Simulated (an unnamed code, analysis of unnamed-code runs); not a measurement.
Records of electronic-structure calculations.

## Al2ZnS4 (Fd-3m), V_Zn hop (4.3 Å): barriers by charge state

The cell holds 55 atoms: 16 Al, 7 Zn and 32 S. Its edges and angles: a = 9.974 Å, b = 9.974 Å, c = 9.974 Å, α = 90.0°, β = 90.0°, γ = 90.0°. It derives from Al2ZnS4 (space group Fd-3m). Nearest the centre at fractional (0.625, 0.875, 0.375): Zn22 at 2.13 Å, S35 at 2.54 Å, S51 at 2.60 Å, S55 at 2.60 Å, S46 at 2.60 Å, S43 at 2.61 Å, S29 at 2.62 Å, Al7 at 3.46 Å.

| Quantity | Value |
| --- | --- |
| method | plane-wave PAW DFT, PBEsol; nudged elastic band between two relaxed defect structures (and 2 further levels or steps) |
| program | unnamed code and analysis of the unnamed code runs 0.2.0 |
| settings of one run | cutoff 420 eV, 1×1×1 k-mesh, smearing width 0.01 eV, hop length ideal 4.31889 Å, images 5, climbing True, optimiser quadratic models, initial path idpp, NEB f tol 0.04 eV/Å |
| cost | 2 runs, 18 min in all on 4 threads of Arm Neoverse V1, shared host (the runs of this entry) |
| notes | One k-point samples the zone, so gaps and level spacings can miss the band edges. The program’s warnings: symmetry auto disabled. Limits: one k-point off the zone centre stands for the whole zone. |
| barrier at charge minus 2 | 0.73 eV |
| barrier at charge 0 | 0.68 eV |

The barrier is lowest at charge 0 (0.68 eV) and highest at −2 (0.73 eV). No image-charge correction is applied.

[Hosts, paths, dates, database ids (printed as entryN), source tags and the programs' standing remarks are cut or masked in the printed files.]
